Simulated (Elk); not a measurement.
# NaVBr3: spin-resolved bands and density of states

How do the spin channels of NaVBr3 fill?

Program: Elk 11.2.3 (patched build). Level of theory: PBE; all-electron APW+lo, Dirac cores, scalar-relativistic bands. Results are calculated unless marked as measured.

## (1) Starting point

The structure is cubic, space group Pm-3m (No. 221). Conventional cell: a = 4.193 Å, b = 4.193 Å, c = 4.193 Å, α = 90.00°, β = 90.00°, γ = 90.00°. Nearest to Na lie 12 Br at 2.96 Å. Nearest to V lie 6 Br at 2.10 Å. Br has 2 V at 2.10 Å and 4 Na at 2.96 Å nearest. invented: RbMnF3 (Pm-3m) with Br for F, V for Mn, Na for Rb. Farther neighbours and most contacts between anions are not listed.

The cell is a made-up one and need not be a known phase.

The V–Br (2.10 Å) distance is far shorter than such contacts usually are: the cell is unrelaxed and compressed, and its state need not be the compound's.

## (2) The magnetic state

Bands and densities of states are read from a converged potential, so the magnetic state comes first.

This is the lowest of the starts that converged (ferro +).

Moments are seeded by fields in the spheres (the last three columns under atoms), set against the wanted direction and reduced each loop.

elk.in reads:

```
tasks
  0
  33
  73

xctype
  20

rgkmax
  7.0

nempty
  12

swidth
  0.003

reducebf
  0.6

epsengy
  1e-05

maxscl
  100

lmaxi
  3

nrmtscf
  0.5

lmaxapw
  10

lmaxo
  8

spinpol
  .true.

sppath
  './'

avec
  7.92325692341 0.00000000000 0.00000000000
  0.00000000000 7.92325692341 0.00000000000
  0.00000000000 0.00000000000 7.92325692341

atoms
  3
  'Na.in'
  1
  0.0000000000 0.0000000000 0.0000000000   0.000000 0.000000 0.000000
  'V.in'
  1
  0.5000000000 0.5000000000 0.5000000000   0.000000 0.000000 -0.200000
  'Br.in'
  3
  0.5000000000 0.0000000000 0.5000000000   0.000000 0.000000 0.000000
  0.5000000000 0.5000000000 0.0000000000   0.000000 0.000000 0.000000
  0.0000000000 0.5000000000 0.5000000000   0.000000 0.000000 0.000000

ngridk
  6 6 6

plot3d
  0 0 0
  1 0 0
  0 1 0
  0 0 1
  21 21 21
```

Started as:

```bash
OMP_NUM_THREADS=4 elk
```

Numbers of over 12 decimals in the logs are rounded to 6 here.

The log of the run:

```text
Warning(gndstate): core states of species 3 leak from the muffin-tin :   0.4497557738E-03

--- INFO.OUT ---
┌─────────────────────────┐
│ Elk code version 11.2.3 │
└─────────────────────────┘

All units are atomic (Hartree, Bohr, etc.)

┌─────────────────────────────────────────────────┐
│ Ground-state run starting from atomic densities │
└─────────────────────────────────────────────────┘

Lattice vectors :
   7.923256923       0.000000000       0.000000000
   0.000000000       7.923256923       0.000000000
   0.000000000       0.000000000       7.923256923

Species : 1 (Na)
 parameters loaded from : Na.in
 name : sodium
 nuclear charge    :   -11.00000000
 electronic charge :    11.00000000
 atomic mass :    41907.78703
 muffin-tin radius :    2.200000000
 number of radial points in muffin-tin :    197
 inner part over the whole radius :   0.9716655643E-02
 number on inner part of muffin-tin    :    134
 approximate nuclear radius :   0.5574345702E-04
 number of mesh points to nuclear radius :     53
 atomic positions (lattice), magnetic fields (Cartesian) :
  1 :   0.00000000  0.00000000  0.00000000    0.00000000  0.00000000  0.00000000

Species : 2 (V)
 parameters loaded from : V.in
 name : vanadium
 nuclear charge    :   -23.00000000
 electronic charge :    23.00000000
 atomic mass :    92860.67382
 muffin-tin radius :    1.955814231
 number of radial points in muffin-tin :    249
 inner part over the whole radius :   0.9919526604E-02
 number on inner part of muffin-tin    :    171
 approximate nuclear radius :   0.6897515165E-04
 number of mesh points to nuclear radius :     76
 atomic positions (lattice), magnetic fields (Cartesian) :
  1 :   0.50000000  0.50000000  0.50000000    0.00000000  0.00000000 -0.20000000

Species : 3 (Br)
 parameters loaded from : Br.in
 name : bromine
 nuclear charge    :   -35.00000000
 electronic charge :    35.00000000
 atomic mass :    145656.0816
 muffin-tin radius :    1.955814231
 number of radial points in muffin-tin :    249
 inner part over the whole radius :   0.9859847015E-02
 number on inner part of muffin-tin    :    172
 approximate nuclear radius :   0.7858070945E-04
 number of mesh points to nuclear radius :     80
 atomic positions (lattice), magnetic fields (Cartesian) :
  1 :   0.50000000  0.00000000  0.50000000    0.00000000  0.00000000  0.00000000
  2 :   0.50000000  0.50000000  0.00000000    0.00000000  0.00000000  0.00000000
  3 :   0.00000000  0.50000000  0.50000000    0.00000000  0.00000000  0.00000000

Total number of atoms per unit cell :    5
Total muffin-tin volume :    169.9542781
 ratio of muffin-tin to unit cell volume :   0.3416810434

Spin treatment :
 spin-polarised
 global magnetic field (Cartesian) :    0.000000000       0.000000000       0.000000000
 collinear magnetisation in z-direction

Number of Bravais lattice symmetries :   48
Number of crystal symmetries         :   48
Crystal has inversion symmetry
Real symmetric eigensolver will be used

k-point grid :      6     6     6
k-point offset :    0.000000000       0.000000000       0.000000000
k-point set is reduced with full crystal symmetry group
Total number of k-points :       20

Muffin-tin radius times maximum |G+k| :    7.000000000
 using average radius
Maximum |G+k| for APW functions       :    3.491878964
Maximum (1/2)|G+k|²                   :    6.096609349
Maximum |G| for potential and density :    12.00000000
Constant for pseudocharge density :    7
 order of it for each species :   14  14  14
 order of it for pair densities of each species (exact exchange by exxq0 0: 16) :   12   9   9
Radial integration step length :    1

G-vector grid sizes :     32    32    32
Number of G-vectors :    14411

Maximum angular momentum used for
 APW functions            :   10
 outer part of muffin-tin :    8
 inner part of muffin-tin :    3

Number of empty states         :     60
Total number of valence states :    194
Total number of core states    :     66

Third-order local-orbitals added for an l without core states : T
Total number of local-orbitals :     89

Exchange-correlation functional :     20     0     0
 Perdew-Burke-Ernzerhof, Phys. Rev. Lett. 77, 3865 (1996)
 gradient requirement :    1
 generalised gradient approximation (GGA)

Smearing type :    3
 Fermi-Dirac
Smearing width :   0.3000000000E-02
Effective electronic temperature (K) :    947.3250744

Mixing type :    3
 Broyden mixing, J. Phys. A: Math. Gen. 17, L317 (1984)

Kohn-Sham potential initialised from atomic data

┌──────────────────────────────┐
│ Self-consistent loop started │
└──────────────────────────────┘

┌─────────────────┐
│ Loop number : 1 │
└─────────────────┘

Energies :
 Fermi                       :     0.231620
 sum of occupied eigenvalues :     -5173.4834837514
 electron kinetic            :      9145.8425907255
 core electron kinetic       :      8296.2652315767
 Coulomb                     :     -17740.894317431
 Coulomb potential           :     -13850.806640111
 nuclear-nuclear             :     -1184.3363398620
 electron-nuclear            :     -19288.395977848
 Hartree                     :      2731.8380002791
 Madelung                    :     -10815.490997376
 xc potential                :     -468.46138537258
 xc effective B-field        :    -0.39804028238356E-01
 external B-field            :      0.000000
 exchange                    :     -331.31707462048
 correlation                 :     -6.733621
 electron entropic           :    -0.29311331995537E-02
 total energy                :     -8933.1053534323
 (external B-field energy excluded from total)

Density of states at Fermi energy :    101.5074657
 (states/Hartree/unit cell)

Estimated indirect band gap :   0.9626239702E-03
 from k-point 8 to k-point 18
Estimated direct band gap   :   0.4605500592E-02
 at k-point 19

Charges :
 core                        :    66.00000000
 valence                     :    73.00000000
 interstitial                :    10.37766660
 muffin-tins (core leakage)
  species : 1 (Na)
   atom 1                    :    10.02787656     ( -0.2150173836E-04)
  species : 2 (V)
   atom 1                    :    22.09062009     ( -0.4489876726E-04)
  species : 3 (Br)
   atom 1                    :    32.16794559     (  0.4527192338E-03)
   atom 2                    :    32.16794559     (  0.4527192338E-03)
   atom 3                    :    32.16794559     (  0.4527192338E-03)
 total in muffin-tins        :    128.6223334
 total calculated charge     :    138.9987142
 total charge                :    139.0000000
 error                       :   0.1285811860E-02

Moments :
 interstitial                :   0.2296124815
 muffin-tins
  species : 1 (Na)
   atom 1                    :   0.8333507394E-02
  species : 2 (V)
   atom 1                    :    1.327790209
  species : 3 (Br)
   atom 1                    :   0.1908569142E-01
   atom 2                    :   0.1908569142E-01
   atom 3                    :   0.1908569142E-01
 total in muffin-tins        :    1.393380790
 total moment                :    1.622993272

[... earlier loops left out ...]

┌──────────────────┐
│ Loop number : 18 │
└──────────────────┘

Energies :
 Fermi                       :     0.437301
 sum of occupied eigenvalues :     -5151.5731147437
 electron kinetic            :      9144.0662260857
 core electron kinetic       :      8295.3904341380
 Coulomb                     :     -17737.881884745
 Coulomb potential           :     -13856.506762091
 nuclear-nuclear             :     -1184.3363398620
 electron-nuclear            :     -19276.364005828
 Hartree                     :      2722.8184609451
 Madelung                    :     -10809.628503700
 xc potential                :     -439.10461584076
 xc effective B-field        :    -0.27962765651551E-01
 external B-field            :      0.000000
 exchange                    :     -330.90094977172
 correlation                 :     -6.727048
 electron entropic           :    -0.15920073372259E-02
 total energy                :     -8931.4452484786
 (external B-field energy excluded from total)

Density of states at Fermi energy :    50.01310840
 (states/Hartree/unit cell)

Estimated indirect band gap :   0.1219634798E-02
 from k-point 18 to k-point 9
Estimated direct band gap   :   0.6759160102E-02
 at k-point 18

Charges :
 core                        :    66.00000000
 valence                     :    73.00000000
 interstitial                :    10.74963171
 muffin-tins (core leakage)
  species : 1 (Na)
   atom 1                    :    10.07228511     ( -0.2150173578E-04)
  species : 2 (V)
   atom 1                    :    21.23847305     ( -0.4489868849E-04)
  species : 3 (Br)
   atom 1                    :    32.31320337     (  0.4497557738E-03)
   atom 2                    :    32.31320337     (  0.4497557738E-03)
   atom 3                    :    32.31320337     (  0.4497557738E-03)
 total in muffin-tins        :    128.2503683
 total calculated charge     :    138.9987230
 total charge                :    139.0000000
 error                       :   0.1277048757E-02

Moments :
 interstitial                :   0.3521844336
 muffin-tins
  species : 1 (Na)
   atom 1                    :   0.1510515613E-01
  species : 2 (V)
   atom 1                    :   0.9977004231
  species : 3 (Br)
   atom 1                    :   0.3829405829E-01
   atom 2                    :   0.3829405829E-01
   atom 3                    :   0.3829405829E-01
 total in muffin-tins        :    1.127687754
 total moment                :    1.479872188

┌──────────────────────────────┐
│ Self-consistent loop stopped │
└──────────────────────────────┘

Warning : core states of species 3 leak from the muffin-tin :   0.4497557738E-03

Wrote STATE.OUT
```

The job ended after 66 s (4 threads of Arm Neoverse V2, shared host; peak memory 0.26 GiB; 4.2 min of CPU time).

Spin moment in the muffin-tin sphere by atom:

| atom | spin moment in the muffin-tin sphere (μB) |
| --- | --- |
| Na1 | 0.015 |
| V2 | 0.998 |
| Br3 | 0.038 |
| Br4 | 0.038 |
| Br5 | 0.038 |

Numbers from this step:

| Quantity | Value |
| --- | --- |
| density of states at the Fermi level | 1.838 states/eV/cell |
| moment between the spheres | 0.3522 μB |
| magnetization | 1.480 μB |
| final state | ferromagnetic |

## (3) Bands and density of states

The potential is kept. Point names follow a standard table for this cell's lattice and can differ from other conventions. The density of states is interpolated from the levels on the mesh (so its value at the Fermi level can differ from the smeared one of the ground-state run), and the bands are solved anew along a path of special points.

elk.in, as its differences from that of step 2:

```diff
@@ -1,5 +1,5 @@
 tasks
-  0
-  33
-  73
+  10
+  20
+  15
 
@@ -56,3 +56,3 @@
   1
-  0.5000000000 0.5000000000 0.5000000000   0.000000 0.000000 -0.200000
+  0.5000000000 0.5000000000 0.5000000000   0.000000 0.000000 -0.000200
   'Br.in'
@@ -66,7 +66,14 @@
 
-plot3d
-  0 0 0
-  1 0 0
-  0 1 0
-  0 0 1
-  21 21 21
+wplot
+  300 60 1
+  -0.35000 0.25000
+
+plot1d
+  7 84
+  0.00000000 0.00000000 0.00000000
+  0.00000000 0.50000000 0.00000000
+  0.50000000 0.50000000 0.00000000
+  0.00000000 0.00000000 0.00000000
+  0.50000000 0.50000000 0.50000000
+  0.00000000 0.50000000 0.00000000
+  0.50000000 0.50000000 0.50000000
```

Started as:

```bash
OMP_NUM_THREADS=4 elk
```

The log of the run:

```text
┌─────────────────────────────────┐
│ Elk code version 11.2.3 started │
└─────────────────────────────────┘

Info(readinput): the functional depends on the density's gradient
 twice the muffin-tin radial points are taken where nrmtscf is not given

┌───────────────────┐
│ Current task : 10 │
└───────────────────┘
Info(checkmt): changed muffin-tin radius of species 2 (V) from   2.4000 to   1.9558
Info(checkmt): changed muffin-tin radius of species 3 (Br) from   2.4000 to   1.9558

Info(writedos):
 Total density of states written to TDOS.OUT

 Partial density of states written to PDOS_Sss_Aaaaa.OUT
 for all species and atoms

 Spin-quantisation axis :    0.000000000       0.000000000       1.000000000

 Eigenvalues of a random matrix symmetrised with the site
 symmetries in the Yₗₘ basis written to ELMIREP.OUT for all
 species and atoms. Degenerate eigenvalues correspond to
 irreducible representations of each site symmetry group

 Interstitial density of states written to IDOS.OUT

 Fermi energy is at zero in plots

 DOS units are states/Hartree/unit cell

┌───────────────────┐
│ Current task : 20 │
└───────────────────┘

Info(bandstr):
 Band structure plot written to BAND.OUT

 Fermi energy is at zero in plot

 Vertex location lines written to BANDLINES.OUT

┌───────────────────┐
│ Current task : 15 │
└───────────────────┘

Info(writelsj):
 muffin-tin L, S and J expectation values written to LSJ.OUT

┌──────────────────┐
│ Elk code stopped │
└──────────────────┘
```

It took 22 s on 4 threads; peak memory 0.33 GiB; 82 s of CPU time.

Electronic bands along the path, in eV, zero at the Fermi level; # counts the bands kept:

| point | #10 | #11 | #12 | #13 | #14 | #29 | #30 | #31 |
| --- | --- | --- | --- | --- | --- | --- | --- | --- |
| Γ | -2.83 | -2.83 | -2.83 | 0.11 | 0.11 | -2.15 | -2.15 | -2.15 |
| 0.45 of the way | -2.95 | -1.06 | -1.06 | 0.24 | 0.97 | -2.08 | -0.30 | -0.30 |
| X | -2.90 | 0.31 | 0.33 | 0.33 | 1.46 | -2.01 | 0.84 | 1.31 |
| 0.55 of the way | -0.65 | 0.03 | 0.34 | 1.08 | 3.41 | 0.18 | 1.04 | 1.33 |
| M | 0.14 | 0.35 | 0.35 | 1.22 | 3.31 | 1.22 | 1.34 | 1.34 |
| halfway | -0.91 | -0.89 | -0.79 | 0.91 | 2.58 | -0.07 | -0.03 | 0.00 |
| Γ | -2.83 | -2.83 | -2.83 | 0.11 | 0.11 | -2.15 | -2.15 | -2.15 |
| halfway | -1.01 | -0.77 | -0.76 | 2.48 | 3.04 | -0.13 | 0.15 | 0.15 |
| R | -0.37 | 0.28 | 0.29 | 0.29 | 5.70 | -0.25 | 1.40 | 1.40 |
| halfway | -0.81 | 0.02 | 0.15 | 1.74 | 3.07 | 0.10 | 0.97 | 1.17 |
| X | -2.90 | 0.31 | 0.33 | 0.33 | 1.46 | -2.01 | 0.84 | 1.31 |
| 0.47 of the way | -0.92 | 0.04 | 0.17 | 1.99 | 2.80 | -0.02 | 1.00 | 1.17 |
| R | -0.37 | 0.28 | 0.29 | 0.29 | 5.70 | -0.25 | 1.40 | 1.40 |

The density of states has structure finer than the step of the table below, so its rows give means over 1 eV, whole bins alone (the curve runs from -9.52 to 6.75 eV). Peaks (eV: height): up -8.2: 2.96, -7.5: 2.05, -4.4: 1.70, -0.1: 2.96; down -8.1: 2.82, -7.3: 2.10, -3.8: 1.73, 1.0: 2.60; Na1 p up 1.9: 0.023, 2.6: 0.021, 4.6: 0.0801, 6.3: 0.0897; Na1 p down -8.1: 0.0179, 2.1: 0.0268, 5.0: 0.0751, 6.4: 0.0936; V2 d up -7.5: 0.408, 0.0: 1.83, 1.3: 0.419, 2.6: 0.356.

Table of density of states by energy, zero at the Fermi level; means over each step; 7 of 8 lines; values in states/eV/cell:

| energy (eV) | up | down | Na1 p up | Na1 p down | V2 d up | V2 d down | Br3 p up |
| --- | --- | --- | --- | --- | --- | --- | --- |
| -9 | 1.43 | 1.45 | 0.00622 | 0.00557 | 0.101 | 0.0840 | 0.186 |
| -8 | 1.99 | 1.86 | 0.00836 | 0.00971 | 0.222 | 0.151 | 0.268 |
| -7 | 1.17 | 1.37 | 0.00160 | 0.00168 | 0.159 | 0.189 | 0.159 |
| -6 | 0.800 | 0.874 | 0.00226 | 0.00243 | 0.0520 | 0.0499 | 0.115 |
| -5 | 1.03 | 0.883 | 0.00314 | 0.00272 | 0.0554 | 0.0354 | 0.163 |
| -4 | 1.40 | 1.51 | 0.00328 | 0.00362 | 0.0975 | 0.0807 | 0.240 |
| -3 | 0.619 | 0.685 | 5.5e-4 | 8.8e-4 | 0.0271 | 0.0135 | 0.118 |
| -2 | 0.372 | 0.124 | 3.5e-4 | 7.8e-6 | 0.154 | 0.0255 | 0.0256 |
| -1 | 0.779 | 0.431 | 0.00151 | 4.2e-4 | 0.417 | 0.208 | 0.0324 |
| 0 | 1.93 | 0.855 | 0.00534 | 0.00188 | 1.17 | 0.430 | 0.0608 |
| 1 | 0.682 | 2.00 | 0.00596 | 0.00720 | 0.322 | 1.18 | 0.0101 |
| 2 | 0.837 | 1.02 | 0.0160 | 0.0178 | 0.247 | 0.371 | 0.0172 |
| 3 | 0.634 | 0.692 | 0.0137 | 0.0143 | 0.172 | 0.208 | 0.0164 |
| 4 | 0.715 | 0.620 | 0.0164 | 0.0145 | 0.143 | 0.123 | 0.0214 |
| 5 | 1.05 | 1.08 | 0.0506 | 0.0465 | 0.129 | 0.173 | 0.0245 |
| 6 | 1.28 | 1.17 | 0.0628 | 0.0582 | 0.106 | 0.120 | 0.0298 |

## (4) Results

| Property | Result |
| --- | --- |
| state | ferromagnetic |
| largest moment | 0.998 μB |

Right at the Fermi level (the table gives means over its steps) the density of states is 2.9 states/eV a cell for spin up and 0.76 for spin down. Within the window shown, the centres of the V2 d states of the two spins lie 0.71 eV apart, a rough measure of the splitting of the spins. The state is the lowest of the starts that converged; no opposed start was among them. These are Kohn–Sham levels without spin–orbit coupling. With a GGA and lmaxo under 10 this build's totals carry angular errors that reach some ten meV an atom in oxides, so smaller differences are in doubt.

[Logs and program files are shortened in this print: banners, set-up blocks, solver, clock and traceback lines can be left out without a mark of their own.]

[Logs are printed without paths, hosts, clocks, repeated set-up lines and the standing remarks that a program may print on its own settings, such as how far it seeks lower states.]

[Hosts, paths, dates, database ids (printed as entryN), source tags and the programs' standing remarks are cut or masked in the printed files.]

[Where a cell is said to come from a database of computed structures, the database is the Materials Project.]
